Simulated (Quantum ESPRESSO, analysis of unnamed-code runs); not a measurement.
# Vibrations at H_i in AlClO (Pmmn) from displaced atoms (Quantum ESPRESSO)

Aim: the highest vibrational modes at H_i in AlClO (Pmmn), charge +1, from forces under small displacements. Model: a cell of 48 host atoms with 1 H put in.

Method: Quantum ESPRESSO plane-wave DFT, PBEsol, PseudoDojo 0.4.1 SR PBEsol standard potentials; relaxation and finite-displacement force constants of a defect supercell, in Quantum ESPRESSO 7.5.

## 1. The structure

The cell holds 49 atoms: 16 Al, 16 Cl, 16 O and 1 H. Cell: a = 9.602 Å, b = 9.602 Å, c = 8.229 Å, α = 90.0°, β = 90.0°, γ = 81.5°. It derives from AlClO. Nearest the centre at fractional (0.571, 0.429, 0.566): H49 at 0.03 Å, Cl41 at 1.39 Å, Cl30 at 2.49 Å, Al25 at 2.85 Å, Cl44 at 2.89 Å, Cl31 at 2.90 Å, Al14 at 3.69 Å, O33 at 3.70 Å. The cell carries charge +1.

The host's cell was relaxed beforehand at this level; the supercell's shortest repeat is 8.2 Å, and it is sampled at the zone centre.

## 2. Relaxation

Harmonic modes want a structure without forces; the start is slightly displaced and has no symmetry.

File pw.in:

```
&CONTROL
  calculation = 'relax'
  prefix = 'pwscf'
  outdir = './tmp'
  pseudo_dir = './pseudo'
  tprnfor = .true.
  disk_io = 'low'
  nstep = 90
  forc_conv_thr = 0.00047
  etot_conv_thr = 0.0001
/
&SYSTEM
  ibrav = 0
  nat = 49
  ntyp = 4
  ecutwfc = 84
  nbnd = 136
  occupations = 'smearing'
  smearing = 'fd'
  degauss = 0.00073499
  tot_charge = 1
  nosym = .true.
/
&ELECTRONS
  conv_thr = 5d-08
  electron_maxstep = 100
  mixing_beta = 0.5
/
&IONS
  ion_dynamics = 'bfgs'
/
ATOMIC_SPECIES
Al    26.9815 Al.upf
Cl    35.4500 Cl.upf
O     15.9990 O.upf
H      1.0080 H.upf
CELL_PARAMETERS angstrom
   6.2702071238    7.2720230774    0.0000000000
  -6.2702071238    7.2720230774    0.0000000000
   0.0000000000    0.0000000000    8.2288655865
ATOMIC_POSITIONS crystal
Al     0.1253095826    0.3753066397    0.8997135186
Al     0.3734658093    0.1255963414    0.8984056068
Al     0.1264541705    0.1263102911    0.0988895494
Al     0.3747630282    0.3762473689    0.1004373208
Cl    -0.0008335487   -0.0010857275    0.6963837411
Cl     0.2494453194    0.2477819696    0.6956028972
Cl    -0.0036040793    0.2509441502    0.3002057277
Cl     0.2484116190   -0.0010259806    0.3040574118
O     -0.0000052961    0.2496197137    0.9484574869
O      0.2493056303    0.0005943268    0.9532517116
O     -0.0023229763    0.0013375147    0.0451711389
O      0.2501266809    0.2520616343    0.0454828181
Al     0.1258732151    0.8759510156    0.8991494143
Al     0.3749803168    0.6252475375    0.9003294959
Al     0.1236131978    0.6265438566    0.1022637021
Al     0.3740357338    0.8777369146    0.1000043335
Cl     0.0012958456    0.5028304131    0.6978265491
Cl     0.2486423436    0.7515113610    0.6974882823
Cl     0.0004785109    0.7509301279    0.3034416860
Cl     0.2522817367    0.5006855034    0.3023313053
O     -0.0002348515    0.7492791871    0.9532771575
O      0.2479824951    0.5008225796    0.9526875300
O      0.0022561654    0.5001060837    0.0445422393
O      0.2497166860    0.7516176815    0.0433229485
Al     0.6243456505    0.3754536758    0.9025045828
Al     0.8754871471    0.1238379099    0.8995413721
Al     0.6262720249    0.1268705587    0.0990065429
Al     0.8750004006    0.3757268847    0.0995666222
Cl     0.4986150289   -0.0009130149    0.6964160609
Cl     0.7506721037    0.2517332677    0.6976275462
Cl     0.5006604557    0.2507182136    0.3029434055
Cl     0.7512529139   -0.0012640516    0.3046263566
O      0.4988134688    0.2519016281    0.9499678207
O      0.7472514542    0.0021205014    0.9514047317
O      0.5025113584    0.0021189005    0.0454387260
O      0.7494655240    0.2509581627    0.0478535239
Al     0.6245766087    0.8749986189    0.9014937169
Al     0.8745557971    0.6233120400    0.9000688954
Al     0.6239546652    0.6238702497    0.1002604169
Al     0.8749763110    0.8770287707    0.1001381160
Cl     0.4994972654    0.4992836206    0.6962208547
Cl     0.7464435533    0.7512226928    0.6970984659
Cl     0.4983271009    0.7534191983    0.3003800626
Cl     0.7500331564    0.4982228371    0.3049829223
O      0.4985716205    0.7482583505    0.9553221788
O      0.7516566052    0.4982076590    0.9525458574
O      0.4988030547    0.4991854989    0.0489573944
O      0.7492978340    0.7505965756    0.0455087724
H      0.5687913518    0.4285730849    0.5683344507
K_POINTS gamma
```

Command:

```
$ OMP_NUM_THREADS=1 mpirun -n 4 pw.x -in pw.in > pw.out
```

Log:

```text
[shortened: banners, details of potentials and solvers, and blank lines are left out]
     gamma-point specific algorithms are used
     bravais-lattice index     =            0
     lattice parameter (alat)  =      18.1451  a.u.
     unit-cell volume          =    5064.1166 (a.u.)^3
     number of atoms/cell      =           49
     number of atomic types    =            4
     number of electrons       =       256.00
     number of Kohn-Sham states=          136
     kinetic-energy cutoff     =      84.0000  Ry
     charge density cutoff     =     336.0000  Ry
     scf convergence threshold =      5.0E-08
     mixing beta               =       0.5000
     number of iterations used =            8  plain     mixing
     energy convergence thresh.=      1.0E-04
     force convergence thresh. =      4.7E-04
     Exchange-correlation= PBESOL
                           (   1   4  10   8   0   0   0)
     nstep                     =           90
     crystal axes: (cart. coord. in units of alat)
               a(1) = (   0.653013   0.757347   0.000000 )
               a(2) = (  -0.653013   0.757347   0.000000 )
               a(3) = (   0.000000   0.000000   0.856998 )
     PseudoPot. # 1 for Al read from file:
     Al.upf
     Pseudo is Norm-conserving + core correction, Zval =  3.0
     PseudoPot. # 2 for Cl read from file:
     Cl.upf
     Pseudo is Norm-conserving + core correction, Zval =  7.0
     PseudoPot. # 3 for O  read from file:
     O.upf
     Pseudo is Norm-conserving + core correction, Zval =  6.0
     PseudoPot. # 4 for H  read from file:
     H.upf
     Pseudo is Norm-conserving, Zval =  1.0
     atomic species   valence    mass     pseudopotential
     Al                3.00    26.98150     Al( 1.00)
     Cl                7.00    35.45000     Cl( 1.00)
     O                 6.00    15.99900     O ( 1.00)
     H                 1.00     1.00800     H ( 1.00)
     No symmetry found
     site n.     atom                  positions (alat units)
         1        Al     tau(   1) = (  -0.1632512   0.3791402   0.7710524  )
         2        Al     tau(   2) = (   0.1618619   0.3779632   0.7699315  )
         3        Al     tau(   3) = (   0.0000940   0.1914304   0.0847481  )
         4        Al     tau(   4) = (  -0.0009693   0.5687755   0.0860746  )
[...]
number of k points=     1  Fermi-Dirac smearing, width (Ry)=  0.0007
                       cart. coord. in units 2pi/alat
        k(    1) = (   0.0000000   0.0000000   0.0000000), wk =   2.0000000
     Dense  grid:   263280 G-vectors     FFT dimensions: ( 108, 108,  96)
     starting charge     256.9624, renormalised to     256.0000
     Self-consistent Calculation
     iteration #  1     ecut=    84.00 Ry     beta= 0.50
     total energy              =   -1129.98714808 Ry
     estimated scf accuracy    <       7.71179305 Ry
     iteration #  2     ecut=    84.00 Ry     beta= 0.50
     total energy              =   -1132.30498467 Ry
     estimated scf accuracy    <       1.35611519 Ry
     iteration #  3     ecut=    84.00 Ry     beta= 0.50
     total energy              =   -1132.48885997 Ry
     estimated scf accuracy    <       0.09047042 Ry
[...]
[... 562 further cycles ...]
[...]
estimated scf accuracy    <       0.00000008 Ry
     iteration #  4     ecut=    84.00 Ry     beta= 0.50
     total energy              =   -1132.62605711 Ry
     estimated scf accuracy    <          6.4E-09 Ry
     iteration #  5     ecut=    84.00 Ry     beta= 0.50
     total energy              =   -1132.62605711 Ry
     estimated scf accuracy    <          6.4E-10 Ry
     iteration #  6     ecut=    84.00 Ry     beta= 0.50
     End of self-consistent calculation
          k = 0.0000 0.0000 0.0000 ( 32942 PWs)   bands (ev):
   -15.7551 -15.0190 -15.0090 -14.9852 -14.9846 -14.4764 -14.4099 -14.2847
   -14.2235 -14.0795 -14.0125 -13.5942 -13.5778 -13.5605 -13.5383 -13.0338
   -11.7890 -10.9964 -10.5321 -10.3846 -10.3677 -10.2722 -10.2033 -10.1693
   -10.1176 -10.1005 -10.0977 -10.0694  -9.8949  -9.7741  -9.7597  -9.6110
[...]
the Fermi energy is     3.9698 ev
!    total energy              =   -1132.62605711 Ry
     estimated scf accuracy    <          5.7E-11 Ry
     smearing contrib. (-TS)   =       0.00000000 Ry
     internal energy E=F+TS    =   -1132.62605711 Ry
     The total energy is F=E-TS. E is the sum of the following terms:
     one-electron contribution =    -624.32538131 Ry
     hartree contribution      =     444.86202121 Ry
     xc contribution           =    -312.90709680 Ry
     ewald contribution        =    -640.25560020 Ry
     convergence has been achieved in   6 iterations
     Forces acting on atoms (cartesian axes, Ry/au):
     atom    1 type  1   force =    -0.00011385   -0.00004892    0.00024465
     atom    2 type  1   force =     0.00026122   -0.00014052    0.00006787
     atom    3 type  1   force =    -0.00001581    0.00012166    0.00001809
     atom    4 type  1   force =    -0.00006959   -0.00015647   -0.00010946
[...]
Total force =     0.001753     Total SCF correction =     0.000016
     Energy error            =      6.4E-06 Ry
     Gradient error          =      5.0E-04 Ry/Bohr
     number of scf cycles    =  87
     number of bfgs steps    =  86
     energy             old  =   -1132.6260506939 Ry
     energy             new  =   -1132.6260571092 Ry
     CASE: energy            _new < energy            _old
     new trust radius        =       0.0024279577 bohr
     new conv_thr            =       0.0000000005 Ry
ATOMIC_POSITIONS (crystal)
Al               0.1247785985        0.3808643304        0.9027542831
Al               0.3829243462        0.1228341743        0.9028625700
Al               0.1286873528        0.1266434384        0.0969417926
Al               0.3784478469        0.3764793353        0.0966763706
[...]
Self-consistent Calculation
     iteration #  1     ecut=    84.00 Ry     beta= 0.50
     total energy              =   -1132.62606193 Ry
     estimated scf accuracy    <       0.00000205 Ry
     iteration #  2     ecut=    84.00 Ry     beta= 0.50
     total energy              =   -1132.62606218 Ry
     estimated scf accuracy    <       0.00000023 Ry
     iteration #  3     ecut=    84.00 Ry     beta= 0.50
     total energy              =   -1132.62606220 Ry
     estimated scf accuracy    <       0.00000003 Ry
     iteration #  4     ecut=    84.00 Ry     beta= 0.50
     total energy              =   -1132.62606221 Ry
     estimated scf accuracy    <          3.3E-09 Ry
     iteration #  5     ecut=    84.00 Ry     beta= 0.50
     End of self-consistent calculation
          k = 0.0000 0.0000 0.0000 ( 32942 PWs)   bands (ev):
   -15.7548 -15.0184 -15.0090 -14.9845 -14.9844 -14.4760 -14.4095 -14.2844
   -14.2231 -14.0793 -14.0121 -13.5936 -13.5772 -13.5605 -13.5380 -13.0334
   -11.7864 -10.9962 -10.5318 -10.3847 -10.3677 -10.2725 -10.2028 -10.1689
   -10.1177 -10.1004 -10.0971 -10.0696  -9.8953  -9.7741  -9.7598  -9.6110
[...]
the Fermi energy is     3.9699 ev
!    total energy              =   -1132.62606221 Ry
     estimated scf accuracy    <          3.3E-10 Ry
     smearing contrib. (-TS)   =       0.00000000 Ry
     internal energy E=F+TS    =   -1132.62606221 Ry
     The total energy is F=E-TS. E is the sum of the following terms:
     one-electron contribution =    -624.21556105 Ry
     hartree contribution      =     444.80860120 Ry
     xc contribution           =    -312.90569321 Ry
     ewald contribution        =    -640.31340914 Ry
     convergence has been achieved in   5 iterations
     Forces acting on atoms (cartesian axes, Ry/au):
     atom    1 type  1   force =    -0.00016807   -0.00000560    0.00016430
     atom    2 type  1   force =     0.00014843   -0.00005377    0.00005144
     atom    3 type  1   force =    -0.00002278    0.00011942   -0.00008631
     atom    4 type  1   force =    -0.00007746   -0.00013368    0.00001806
[...]
Total force =     0.001452     Total SCF correction =     0.000035
     Energy error            =      5.1E-06 Ry
     Gradient error          =      3.9E-04 Ry/Bohr
     bfgs converged in  88 scf cycles and  87 bfgs steps
     (criteria: energy <  1.0E-04 Ry, force <  4.7E-04 Ry/Bohr)
     End of BFGS Geometry Optimization
     Final energy             =   -1132.6260622084 Ry
Begin final coordinates
ATOMIC_POSITIONS (crystal)
Al               0.1247785985        0.3808643304        0.9027542831
Al               0.3829243462        0.1228341743        0.9028625700
Al               0.1286873528        0.1266434384        0.0969417926
Al               0.3784478469        0.3764793353        0.0966763706
[...]
End final coordinates
   JOB DONE.
```

Run time: 42 min. Hardware: 4 MPI ranks of Arm Neoverse V1, shared host; peak memory 1.2 GiB.

The steps of the relaxation (22 of 88):

```csv
step,energy less that of the first step (eV)
0,0.0000
4,-0.9102
8,-1.0388
12,-1.0873
17,-1.0989
21,-1.1004
25,-1.1011
29,-1.1020
33,-1.1052
37,-1.1304
41,-1.1718
46,-1.2248
50,-1.2841
54,-1.3415
58,-1.3837
62,-1.4222
66,-1.4649
70,-1.5304
75,-1.5521
79,-1.5573
83,-1.5594
87,-1.5599
```

The atoms that moved most (Å):

```csv
atom,dx,dy,dz,length
H49,-0.866,-1.702,0.908,2.114
Cl6,0.003,0.274,-0.104,0.293
Cl41,0.014,-0.209,-0.165,0.267
O47,0.014,0.045,-0.108,0.118
Al2,0.077,0.049,0.037,0.098
Al25,0.087,0.034,0.022,0.096
Cl7,0.049,0.080,0.009,0.094
Cl5,0.013,0.077,-0.036,0.086
```

From the first step to the last the energy fell by 1.560 eV, and the largest move was 2.11 Å (H49).

## 3. Displaced atoms

Forces at +u and −u give one row of force constants by a central difference; the threshold is tighter, since small differences of forces are read.

5 atoms, the light atom and those nearest to it (Cl6, O22, O33, Cl41 and H49) are moved by ±0.015 Å along x, y and z, one at a time: 30 runs. The first:

File pw.in:

```
&CONTROL
  calculation = 'scf'
  prefix = 'pwscf'
  outdir = './tmp'
  pseudo_dir = './pseudo'
  tprnfor = .true.
  disk_io = 'low'
/
&SYSTEM
  ibrav = 0
  nat = 49
  ntyp = 4
  ecutwfc = 84
  nbnd = 136
  occupations = 'smearing'
  smearing = 'fd'
  degauss = 0.00073499
  tot_charge = 1
  nosym = .true.
/
&ELECTRONS
  conv_thr = 1d-09
  electron_maxstep = 100
  mixing_beta = 0.5
  startingpot = 'file'
  startingwfc = 'file'
/
ATOMIC_SPECIES
Al    26.9815 Al.upf
Cl    35.4500 Cl.upf
O     15.9990 O.upf
H      1.0080 H.upf
CELL_PARAMETERS angstrom
   6.2702071238    7.2720230774    0.0000000000
  -6.2702071238    7.2720230774    0.0000000000
   0.0000000000    0.0000000000    8.2288655865
ATOMIC_POSITIONS crystal
Al     0.1247785985    0.3808643304    0.9027542831
Al     0.3829243462    0.1228341743    0.9028625700
[... 22 atom lines left out ...]
Al     0.6336607595    0.3708313904    0.9051417628
[... 4 atom lines left out ...]
Cl     0.7532243209    0.2543880192    0.6953147621
Cl     0.5035856323    0.2523875011    0.3001968591
[... 9 atom lines left out ...]
Cl     0.4862020844    0.4837775026    0.6761484810
[... 2 atom lines left out ...]
Cl     0.7511926445    0.5007617491    0.3004426294
[... 4 atom lines left out ...]
H      0.3827700725    0.3806143386    0.6786212347
K_POINTS gamma
```

Log:

```text
[shortened: banners, details of potentials and solvers, and blank lines are left out]
[banner, memory and clock lines left out]
     gamma-point specific algorithms are used
     bravais-lattice index     =            0
     lattice parameter (alat)  =      18.1451  a.u.
     unit-cell volume          =    5064.1166 (a.u.)^3
     number of atoms/cell      =           49
     number of atomic types    =            4
     number of electrons       =       256.00
     number of Kohn-Sham states=          136
     kinetic-energy cutoff     =      84.0000  Ry
     charge density cutoff     =     336.0000  Ry
     scf convergence threshold =      1.0E-09
     mixing beta               =       0.5000
     number of iterations used =            8  plain     mixing
     Exchange-correlation= PBESOL
                           (   1   4  10   8   0   0   0)
     crystal axes: (cart. coord. in units of alat)
               a(1) = (   0.653013   0.757347   0.000000 )
[...]
The initial density is read from file :
     ./tmp/pwscf.save/charge-density
     Self-consistent Calculation
     iteration #  1     ecut=    84.00 Ry     beta= 0.50
     total energy              =   -1132.62163746 Ry
     estimated scf accuracy    <       0.01599147 Ry
     iteration #  2     ecut=    84.00 Ry     beta= 0.50
[...]
total energy              =   -1132.62600526 Ry
     estimated scf accuracy    <          7.8E-09 Ry
     iteration #  9     ecut=    84.00 Ry     beta= 0.50
[...]
k = 0.0000 0.0000 0.0000 ( 32942 PWs)   bands (ev):
   -15.7548 -15.0185 -15.0090 -14.9847 -14.9842 -14.4760 -14.4095 -14.2844
[...]
the Fermi energy is     3.9700 ev
!    total energy              =   -1132.62600526 Ry
     estimated scf accuracy    <          4.8E-10 Ry
[...]
convergence has been achieved in   9 iterations
     Forces acting on atoms (cartesian axes, Ry/au):
     atom    1 type  1   force =     0.00023329   -0.00011013    0.00005145
[...]
Total force =     0.004673     Total SCF correction =     0.000071
```

Elapsed: 34 s, on 4 MPI ranks; peak memory 1.2 GiB.

Force on H49 when it is itself moved (eV/Å):

```csv
move,Fx,Fy,Fz
−x,0.0368,-0.0089,-0.0061
+x,-0.0339,-0.0090,-0.0062
−y,0.0014,0.0504,-0.0059
+y,0.0014,-0.0766,-0.0064
−z,0.0014,-0.0087,0.0322
+z,0.0014,-0.0092,-0.0447
```

The 30 runs took 16 min together.

## 4. The modes

The force constants among the moved atoms are symmetrised, corrected on the diagonal by the sum over all atoms, weighted by the masses and diagonalised.

Frequencies (cm⁻¹): 100, 165, 192, 210, 210, 294, 412, 434, 435, 459, 685, 692, 804, 838, 1093.

The highest, neighbours within 1.3 cm⁻¹ together:

```csv
mode (cm⁻¹),modes,mostly on,share
1093,1,H49,0.95
838,1,H49,0.98
804,1,H49,0.98
692,1,2 O atoms,0.99
685,1,2 O atoms,1.00
459,1,2 O atoms,1.00
435,1,2 O atoms,1.00
434,1,2 O atoms,0.99
```

With one mass changed (modes that lie mostly on that atom and can be followed):

```csv
atom,new mass (u),mode (cm⁻¹),with the new mass (cm⁻¹),old over new
H49,2.014,1093,797,1.372
H49,2.014,838,599,1.400
H49,2.014,804,574,1.401
```

## 5. Summary of results

| Item | Value |
| --- | --- |
| atoms displaced | 5 |
| highest modes | 1093, 838, 804, 692 cm⁻¹ |
| highest mode lies on | H49, share 0.95 |

**Reading.** The highest mode lies at 1093 cm⁻¹, with a share of 0.95 on H49. In the relaxed cell the nearest neighbours of H49 are Cl41 at 1.50 Å, Cl6 at 1.66 Å and O33 at 2.74 Å. A mass of 2.01 u on H49 moves the 1093 cm⁻¹ mode to 797 cm⁻¹, a ratio of 1.372 against 1.414 for the atom alone on a fixed wall. The host's spectrum isn't part of this session; modes inside it are discrete here only because the other atoms are held. The runs told in this session's steps took 57 min of wall time together, on 4 MPI ranks. Limits: harmonic modes at zero temperature, one cell at the zone centre, and PBEsol's own bond lengths, which move frequencies by a few per cent; hydrogen in a bridge or a short hydrogen bond is strongly anharmonic, and modes on the outer displaced atoms depend on the cut.

[Logs are printed without paths, hosts, clocks, repeated set-up lines and the standing remarks that a program may print on its own settings, such as how far it seeks lower states.]

[Hosts, paths, dates, database ids (printed as entryN), source tags and the programs' standing remarks are cut or masked in the printed files.]
